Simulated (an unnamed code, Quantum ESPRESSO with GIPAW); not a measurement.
# From a field gradient to a quadrupolar line: 25Mg in MgF2

A plane-wave PAW calculation (PBEsol, the unnamed code) gives this electric field gradient, in 10²¹ V/m² and Cartesian axes, at one Mg site of MgF2 (atom 1; MgF5; site symmetry mm2):

```
      0.3392        0.0000        0.0000
      0.0000       -0.9690        0.0000
      0.0000        0.0000        0.6297
```

25Mg has spin 5/2, Q = 0.1994 barn and |γ|/2π = 2.6083 MHz/T. The cell is the Imma form of a database entry, atoms relaxed, static and at 0 K. 

**Task.** Find C_Q, η_Q and ν_Q, and the shift and width of the central transition under fast MAS at 18.8 T and 20 T.

1. The tensor is symmetric and traceless. Its eigenvalues, ordered by size, are V_xx = 0.3392, V_yy = 0.6297 and V_zz = -0.9690.

2. η_Q = (V_xx − V_yy)/V_zz = 0.300.

3. C_Q = eQV_zz/h. One unit of 10²¹ V/m² with one barn gives 24.18 MHz, so C_Q = 24.18 × 0.1994 × −0.9690 = -4.672 MHz. A spectrum shows its size, not its sign.

4. ν_Q = 3C_Q/[2I(2I−1)] = 0.701 MHz in size, and P_Q = |C_Q|√(1 + η²/3) = 4.741 MHz.

5. The resonances lie at ν0 = 49.04 and 52.17 MHz, so ν_Q/ν0 is 0.014 at most and second order holds. The centre of gravity moves by δ_Q = −(3/40)(P_Q/ν0)² F × 10⁶ ppm, with F = [I(I+1) − 3/4]/[I²(2I−1)²] = 0.08: -56.1 ppm at 18.8 T and -49.6 ppm at 20 T.

6. Summing the second-order term over orientations gives a full width of 129 ppm (6.3 kHz) and 114 ppm (5.9 kHz). In ppm both fall as 1/B²: (18.8/20)² = 0.884. The spinning rate must pass the static width for this shape to show cleanly.

Run time: 2.1 s on 4 threads of Arm Neoverse V1, shared host (unnamed code, SCF and fields at the nuclei, PBEsol, MgF2, 6 atoms, k-mesh 5×5×5, cutoff 420 eV).

[Banner, clock, file and message-heading lines were taken out of the pw.x and gipaw.x logs.]

[Logs are printed without paths, hosts, clocks, repeated set-up lines and the standing remarks that a program may print on its own settings, such as how far it seeks lower states.]

[Hosts, paths, dates, database ids (printed as entryN), source tags and the programs' standing remarks are cut or masked in the printed files.]

[This study's Quantum ESPRESSO runs used a patched development version (8.0dev).]
